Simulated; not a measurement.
# Direct or indirect: PbI2 (P-3m1)

```xyz
3
Lattice="4.5550 0.0000 0.0000 -2.2775 3.9447 0.0000 0.0000 0.0000 6.9770" Properties=species:S:1:pos:R:3 pbc="T T T"
Pb    0.0000    0.0000    0.0000
I     2.2775    1.3149    5.1281
I     0.0000    2.6298    1.8489
```

Method: PBE, independent particles, without spin-orbit coupling, line width 0.2 eV (Gaussian). The band structure gives a fundamental gap of 2.22 eV. The spectrum of vertical transitions near the edge:

```tsv
E (eV)	Im ε, E ∥ xy	Im ε, E ∥ z
1.74	0.00	0.00
1.86	0.00	0.00
1.98	0.00	0.01
2.10	0.00	0.04
2.22	0.01	0.13
2.34	0.04	0.26
2.46	0.11	0.44
2.58	0.29	0.68
2.70	0.66	1.04
2.82	1.30	1.46
2.94	2.27	1.86
3.06	3.82	2.44
3.18	6.38	3.53
3.30	10.16	5.14
3.42	14.33	6.84
3.54	17.16	8.36
3.66	18.23	10.14
3.78	18.33	12.41
```

(1) Is the gap direct or indirect, and about where do vertical transitions set in?

## Answers

(1) Direct: the band path has its least direct gap at the fundamental one, 2.22 eV, and the curves rise from there. Lines are broadened by 0.2 eV, which spreads the edge. Along the first axis the transitions at the gap are weak, so the curve there climbs slowly.

Measured cost of the runs behind these results (PBE, PbI2, 3 atoms, k-mesh 6×6×4, cutoff 420 eV), all on 4 threads of Intel Xeon Platinum 8488C (Sapphire Rapids), shared host:

| run | dense mesh | wall time |
| --- | --- | --- |
| SCF and bands | – | 3.5 s |
| SCF and optical response | 9×9×5 | 64 s |

[Logs are printed without paths, hosts, clocks, repeated set-up lines and the standing remarks that a program may print on its own settings, such as how far it seeks lower states.]
